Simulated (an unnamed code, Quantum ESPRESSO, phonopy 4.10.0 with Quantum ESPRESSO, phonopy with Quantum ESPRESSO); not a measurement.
# TlBr (Fm-3m): converging finite-displacement phonons, part 2 of 2

Wanted: convergence of finite-displacement phonons of TlBr (Fm-3m).

Quantum ESPRESSO 7.5; DFT LDA, scalar-relativistic, plane waves, JTH PAW pseudopotentials (first level; the others are named where they enter).

So far, highest optical zone-centre mode (no LO-TO term) (cm⁻¹): step 5 (force constants by phonopy, cutoff 52 Ry) 67.7; step 7 (cutoff 16 Ry) 65.3.

### 10. From forces to phonons, cutoff 24 Ry

phonons.py

```python
import numpy as np
import phonopy

ph = phonopy.load('phonopy_disp.yaml', produce_fc=False, is_nac=False)
f = np.load('forces.npy')
ph.forces = f - f.mean(axis=1, keepdims=True)
ph.produce_force_constants()
ph.symmetrize_force_constants()
ph.run_qpoints([[0, 0, 0]])
print('THz', np.round(ph.qpoints.frequencies[0], 3))
ph.set_irreps([0, 0, 0], degeneracy_tolerance=0.05)
ph.show_irreps()
```

On the command line:

```
$ python phonons.py
```

What it wrote:

```text
THz [-0.   -0.    0.    2.04  2.04  2.04]

-------------------------------
  Irreducible representations
-------------------------------
q-point: [0. 0. 0.]
Point group: m-3m
Point group at q-point: m-3m

Original rotation matrices:

     1         2         3         4         5         6
 --------  --------  --------  --------  --------  --------
  1  0  0  -1  0  0   1  1  1  -1 -1 -1   0  1  0   0 -1  0
  0  1  0   0 -1  0   0  0 -1   0  0  1   1  0  0  -1  0  0
  0  0  1   0  0 -1  -1  0  0   1  0  0  -1 -1 -1   1  1  1

     7         8         9        10        11        12
 --------  --------  --------  --------  --------  --------
[...]
13        14        15        16        17        18
 --------  --------  --------  --------  --------  --------
[...]
37        38        39        40        41        42
[...]
43        44        45        46        47        48
[...]
Transformation matrix:

-0.500  0.000 -0.500
 0.000  0.500  0.500
 0.500  0.500 -0.000

Rotation matrices after transformation matrix:

[...]
C4        S4       C4^2       sgh       C2        sgd
[...]
C4^2       sgh       C2        sgd       C3        S6
[...]
C2        sgd       C3        S6        C4        S4
[...]
C3        S6        C2        sgd       C3        S6
[...]
C4        S4        C3        S6        C4        S4
[...]
C3        S6        C2        sgd       C3        S6
 --------  --------  --------  --------  --------  --------
[...]
C2        sgd       C3        S6        C4        S4
 --------  --------  --------  --------  --------  --------
[...]
0  0 -1   0  0  1   0  0 -1   0  0  1   0  0 -1   0  0  1
  0 -1  0   0  1  0  -1  0  0   1  0  0   0  1  0   0 -1  0

Character table:

  1 (  -0.000): T1u
    ( 3,   0.0) ( 3, 180.0) ( 1,   0.0) ( 1, 180.0) ( 1, 180.0) ( 1,   0.0)
    ( 1,   0.0) ( 1, 180.0) ( 1, 180.0) ( 1,   0.0) ( 1, 180.0) ( 1,   0.0)
    ( 1, 180.0) ( 1,   0.0) ( 1, 180.0) ( 1,   0.0) ( 0,   0.0) ( 0,   0.0)
[...]
4 (   2.040): T1u
[...]
( 0,   0.0) ( 0,   0.0) ( 1, 180.0) ( 1,   0.0) ( 0,   0.0) ( 0,   0.0)
    ( 1, 180.0) ( 1,   0.0) ( 0,   0.0) ( 0,   0.0) ( 1,   0.0) ( 1, 180.0)
```

The highest optical mode goes from 67.7 cm⁻¹ in the first run to 68.0 cm⁻¹ in the same cell.

### 11. The two compared: Quantum ESPRESSO LDA JTH PAW 52 (own cell) and Quantum ESPRESSO LDA JTH PAW 24

Modes are paired by rank here, not by symmetry.

Worked out from the results:

| Quantity | Value |
| --- | --- |
| root-mean-square difference | 0.36 cm⁻¹ |
| largest difference | 0.36 cm⁻¹ |

Mode numbers are those of the first run; the acoustic modes at Γ are left out. Frequencies side by side, by row:

| q (reciprocal lattice) | mode | Quantum ESPRESSO LDA JTH PAW 52 (own cell) (cm⁻¹) | Quantum ESPRESSO LDA JTH PAW 24 (cm⁻¹) |
| --- | --- | --- | --- |
| 0 0 0 | 4 | 67.69 | 68.05 |
| 0 0 0 | 5 | 67.69 | 68.05 |
| 0 0 0 | 6 | 67.69 | 68.05 |

The largest difference on the solved modes is 0.36 cm⁻¹, 0.53 % of the first level's highest frequency.

### 12. Displaced cells, cutoff 32 Ry

forces.py

```python
import os
import numpy as np
from ase.io import read, write
from ase.calculators.espresso import Espresso, EspressoProfile
from glob import glob

def calculator(label):
    return Espresso(profile=EspressoProfile(command='mpirun -n 2 pw.x -nk 2', pseudo_dir=os.path.abspath('pseudo')), directory=label,
                    pseudopotentials={'Tl': 'Tl.upf', 'Br': 'Br.upf'}, kpts=(6, 6, 6),
                    input_data=dict(ecutwfc=32.0, ecutrho=160.0, occupations='smearing', smearing='gaussian', degauss=0.002, conv_thr=1e-10,
                                    mixing_beta=0.7, electron_maxstep=200, tprnfor=True, tstress=False))

forces = []
for name in sorted(glob('POSCAR-*')):
    atoms = read(name, format='vasp')
    atoms.calc = calculator(name.replace('POSCAR', 'disp'))
    forces.append(atoms.get_forces())
    print(name, 'energy', round(atoms.get_potential_energy(), 6), 'eV  largest force', round(float(abs(forces[-1]).max()), 5), 'eV/A', flush=True)
np.save('forces.npy', np.array(forces))
```

POSCAR

```
Tl Br
 1.0000000000000000
    -3.2076041000000015    0.0000000000000000    3.2076041000000024
     0.0000000000000000    3.2076041000000028    3.2076041000000011
    -3.2076041000000015    3.2076041000000037    0.0000000000000000
 Tl  Br 
   1   1
Direct
  0.0000000000000000  0.0000000000000000 -0.0000000000000000
  0.5000000000000001  0.5000000000000000  0.5000000000000000
```

displace.py

```python
import phonopy
from phonopy.interface.calculator import read_crystal_structure, write_supercells_with_displacements

cell, info = read_crystal_structure('POSCAR', interface_mode='vasp')
ph = phonopy.Phonopy(cell, supercell_matrix=[1, 1, 1], primitive_matrix='P')
ph.generate_displacements(distance=0.02)
write_supercells_with_displacements('vasp', ph.supercell, ph.supercells_with_displacements)
ph.save('phonopy_disp.yaml')
print(len(ph.supercells_with_displacements), 'displaced supercells of', len(ph.supercell), 'atoms')
```

On the command line:

```
$ python displace.py
$ python forces.py
```

What it wrote:

```text
POSCAR-001 energy -13778.661361 eV  largest force 0.01355 eV/A
POSCAR-002 energy -13778.661361 eV  largest force 0.01356 eV/A
```

The largest force component is 0.014 eV/Å.

### 13. From forces to phonons, cutoff 32 Ry

phonons.py is that of step 10.

On the command line:

```
$ python phonons.py
```

What it wrote:

```text
THz [0.    0.    0.    2.019 2.019 2.019]

-------------------------------
  Irreducible representations
-------------------------------
q-point: [0. 0. 0.]
Point group: m-3m
Point group at q-point: m-3m

Original rotation matrices:

     1         2         3         4         5         6
 --------  --------  --------  --------  --------  --------
  1  0  0  -1  0  0   1  1  1  -1 -1 -1   0  1  0   0 -1  0
  0  1  0   0 -1  0   0  0 -1   0  0  1   1  0  0  -1  0  0
  0  0  1   0  0 -1  -1  0  0   1  0  0  -1 -1 -1   1  1  1

     7         8         9        10        11        12
 --------  --------  --------  --------  --------  --------
[...]
13        14        15        16        17        18
 --------  --------  --------  --------  --------  --------
[...]
37        38        39        40        41        42
[...]
43        44        45        46        47        48
[...]
Transformation matrix:

-0.500  0.000 -0.500
 0.000  0.500  0.500
 0.500  0.500 -0.000

Rotation matrices after transformation matrix:

[...]
C4        S4       C4^2       sgh       C2        sgd
[...]
C4^2       sgh       C2        sgd       C3        S6
[...]
C2        sgd       C3        S6        C4        S4
[...]
C3        S6        C2        sgd       C3        S6
[...]
C4        S4        C3        S6        C4        S4
[...]
C3        S6        C2        sgd       C3        S6
 --------  --------  --------  --------  --------  --------
[...]
C2        sgd       C3        S6        C4        S4
 --------  --------  --------  --------  --------  --------
[...]
0  0 -1   0  0  1   0  0 -1   0  0  1   0  0 -1   0  0  1
  0 -1  0   0  1  0  -1  0  0   1  0  0   0  1  0   0 -1  0

Character table:

  1 (  -0.000): T1u
    ( 3,   0.0) ( 3, 180.0) ( 1,   0.0) ( 1, 180.0) ( 1, 180.0) ( 1,   0.0)
    ( 1,   0.0) ( 1, 180.0) ( 1, 180.0) ( 1,   0.0) ( 1, 180.0) ( 1,   0.0)
    ( 1, 180.0) ( 1,   0.0) ( 1, 180.0) ( 1,   0.0) ( 0,   0.0) ( 0,   0.0)
[...]
4 (   2.019): T1u
[...]
( 0,   0.0) ( 0,   0.0) ( 1, 180.0) ( 1,   0.0) ( 0,   0.0) ( 0,   0.0)
    ( 1, 180.0) ( 1,   0.0) ( 0,   0.0) ( 0,   0.0) ( 1,   0.0) ( 1, 180.0)
```

The highest optical mode goes from 67.7 cm⁻¹ in the first run to 67.3 cm⁻¹ in the same cell.

### 14. The two compared: Quantum ESPRESSO LDA JTH PAW 52 (own cell) and Quantum ESPRESSO LDA JTH PAW 32

Modes are paired by rank here, not by symmetry.

Numbers from this step:

```
root-mean-square difference : 0.34 cm⁻¹
largest difference          : 0.34 cm⁻¹
```

Mode numbers are those of the first run; the acoustic modes at Γ are left out. Frequencies side by side, by row:

| q (reciprocal lattice) | mode | Quantum ESPRESSO LDA JTH PAW 52 (own cell) (cm⁻¹) | Quantum ESPRESSO LDA JTH PAW 32 (cm⁻¹) |
| --- | --- | --- | --- |
| 0 0 0 | 4 | 67.69 | 67.35 |
| 0 0 0 | 5 | 67.69 | 67.35 |
| 0 0 0 | 6 | 67.69 | 67.35 |

The largest difference on the solved modes is 0.34 cm⁻¹, 0.50 % of the first level's highest frequency.

### 15. Displaced cells, cutoff 40 Ry

Changes to forces.py since step 12:

```diff
@@ -9,3 +9,3 @@
                     pseudopotentials={'Tl': 'Tl.upf', 'Br': 'Br.upf'}, kpts=(6, 6, 6),
-                    input_data=dict(ecutwfc=32.0, ecutrho=160.0, occupations='smearing', smearing='gaussian', degauss=0.002, conv_thr=1e-10,
+                    input_data=dict(ecutwfc=40.0, ecutrho=200.0, occupations='smearing', smearing='gaussian', degauss=0.002, conv_thr=1e-10,
                                     mixing_beta=0.7, electron_maxstep=200, tprnfor=True, tstress=False))
```

POSCAR is that of step 12.

displace.py is that of step 12.

On the command line:

```
$ python displace.py
$ python forces.py
```

What it wrote:

```text
POSCAR-001 energy -13778.775021 eV  largest force 0.01401 eV/A
POSCAR-002 energy -13778.775021 eV  largest force 0.01405 eV/A
```

The largest force component is 0.014 eV/Å.

### 16. From forces to phonons, cutoff 40 Ry

phonons.py is that of step 13.

On the command line:

```
$ python phonons.py
```

What it wrote:

```text
THz [-0.     0.     0.     2.054  2.054  2.054]

-------------------------------
  Irreducible representations
-------------------------------
q-point: [0. 0. 0.]
Point group: m-3m
Point group at q-point: m-3m

Original rotation matrices:

     1         2         3         4         5         6
 --------  --------  --------  --------  --------  --------
  1  0  0  -1  0  0   1  1  1  -1 -1 -1   0  1  0   0 -1  0
  0  1  0   0 -1  0   0  0 -1   0  0  1   1  0  0  -1  0  0
  0  0  1   0  0 -1  -1  0  0   1  0  0  -1 -1 -1   1  1  1

     7         8         9        10        11        12
 --------  --------  --------  --------  --------  --------
[...]
13        14        15        16        17        18
 --------  --------  --------  --------  --------  --------
[...]
37        38        39        40        41        42
[...]
43        44        45        46        47        48
[...]
Transformation matrix:

-0.500  0.000 -0.500
 0.000  0.500  0.500
 0.500  0.500 -0.000

[...]
C4        S4       C4^2       sgh       C2        sgd
[...]
C4^2       sgh       C2        sgd       C3        S6
[...]
C2        sgd       C3        S6        C4        S4
[...]
C3        S6        C2        sgd       C3        S6
[...]
C4        S4        C3        S6        C4        S4
[...]
C3        S6        C2        sgd       C3        S6
 --------  --------  --------  --------  --------  --------
[...]
C2        sgd       C3        S6        C4        S4
 --------  --------  --------  --------  --------  --------
[...]
0  0 -1   0  0  1   0  0 -1   0  0  1   0  0 -1   0  0  1
  0 -1  0   0  1  0  -1  0  0   1  0  0   0  1  0   0 -1  0

Character table:

  1 (  -0.000): T1u
    ( 3,   0.0) ( 3, 180.0) ( 1,   0.0) ( 1, 180.0) ( 1, 180.0) ( 1,   0.0)
    ( 1,   0.0) ( 1, 180.0) ( 1, 180.0) ( 1,   0.0) ( 1, 180.0) ( 1,   0.0)
    ( 1, 180.0) ( 1,   0.0) ( 1, 180.0) ( 1,   0.0) ( 0,   0.0) ( 0,   0.0)
[...]
4 (   2.054): T1u
[...]
( 0,   0.0) ( 0,   0.0) ( 1, 180.0) ( 1,   0.0) ( 0,   0.0) ( 0,   0.0)
    ( 1, 180.0) ( 1,   0.0) ( 0,   0.0) ( 0,   0.0) ( 1,   0.0) ( 1, 180.0)
```

The highest optical mode goes from 67.7 cm⁻¹ in the first run to 68.5 cm⁻¹ in the same cell.

### 17. The two compared: Quantum ESPRESSO LDA JTH PAW 52 (own cell) and Quantum ESPRESSO LDA JTH PAW 40

Modes are paired by rank here, not by symmetry.

Numbers from this step:

```
root-mean-square difference : 0.83 cm⁻¹
largest difference          : 0.83 cm⁻¹
```

Mode numbers are those of the first run; the acoustic modes at Γ are left out. Frequencies side by side, by row:

| q (reciprocal lattice) | mode | Quantum ESPRESSO LDA JTH PAW 52 (own cell) (cm⁻¹) | Quantum ESPRESSO LDA JTH PAW 40 (cm⁻¹) |
| --- | --- | --- | --- |
| 0 0 0 | 4 | 67.69 | 68.52 |
| 0 0 0 | 5 | 67.69 | 68.52 |
| 0 0 0 | 6 | 67.69 | 68.52 |

The largest difference on the solved modes is 0.83 cm⁻¹, 1.2 % of the first level's highest frequency.

### 18. The ladder

Results are set side by side.

Optical modes at the zone centre, no LO-TO term. Levels:

| level | volume (Å³/atom) | highest (cm⁻¹) | median (cm⁻¹) | lowest optical (cm⁻¹) | imaginary modes |
| --- | --- | --- | --- | --- | --- |
| Quantum ESPRESSO LDA JTH PAW 52 (own cell) | 33 | 67.7 | 67.7 | 67.7 | 0 |
| Quantum ESPRESSO LDA JTH PAW 16 | 33 | 65.3 | 65.3 | 65.3 | 0 |
| Quantum ESPRESSO LDA JTH PAW 24 | 33 | 68 | 68 | 68 | 0 |
| Quantum ESPRESSO LDA JTH PAW 32 | 33 | 67.3 | 67.3 | 67.3 | 0 |
| Quantum ESPRESSO LDA JTH PAW 40 | 33 | 68.5 | 68.5 | 68.5 | 0 |

The highest mode spans 65.3 to 68.5 cm⁻¹ over the rows.

### 19. Outcome

| Item | Value |
| --- | --- |
| space group after relaxation | Fm-3m |
| highest and lowest optical mode, Quantum ESPRESSO LDA JTH PAW 52 (own cell) | 68 and 68 cm⁻¹ |
| highest and lowest optical mode, Quantum ESPRESSO LDA JTH PAW 16 | 65 and 65 cm⁻¹ |
| highest and lowest optical mode, Quantum ESPRESSO LDA JTH PAW 24 | 68 and 68 cm⁻¹ |
| highest and lowest optical mode, Quantum ESPRESSO LDA JTH PAW 32 | 67 and 67 cm⁻¹ |
| highest and lowest optical mode, Quantum ESPRESSO LDA JTH PAW 40 | 68 and 68 cm⁻¹ |
| highest optical zone-centre mode (no LO-TO term) (first level) | 67.7 cm⁻¹ |

What this shows: Of the settings tried, Quantum ESPRESSO LDA JTH PAW 24, Quantum ESPRESSO LDA JTH PAW 32 and Quantum ESPRESSO LDA JTH PAW 40 hold all modes within 1 cm⁻¹ of the first run, whose highest mode lies at 68 cm⁻¹. With Quantum ESPRESSO LDA the optical modes of TlBr at the zone centre lie at 68 cm⁻¹, so it is stable at Γ. Without the LO-TO term the highest polar mode is the transverse one. No row of the table has an imaginary mode at the zone centre; other wavevectors were not solved. Against the first run, Quantum ESPRESSO LDA JTH PAW 32 comes nearest (0.3 cm⁻¹ at most) and Quantum ESPRESSO LDA JTH PAW 16 is farthest (2.4 cm⁻¹). The first run is the reference of this series, not a converged limit; all members share its relaxed cell. These are harmonic frequencies at zero temperature: anharmonic shifts and linewidths and thermal expansion are left out. Spin-orbit coupling is left out, which can matter for the heavy elements here. The unnamed code's run uses PAW files made for PBE under another functional. The structure comes from a database and need not be the phase that is stable at ambient conditions.

[Host names and launcher messages were left out of these logs when they were recorded.]

[Logs are printed without paths, hosts, clocks, repeated set-up lines and the standing remarks that a program may print on its own settings, such as how far it seeks lower states.]

[Hosts, paths, dates, database ids (printed as entryN), source tags and the programs' standing remarks are cut or masked in the printed files.]
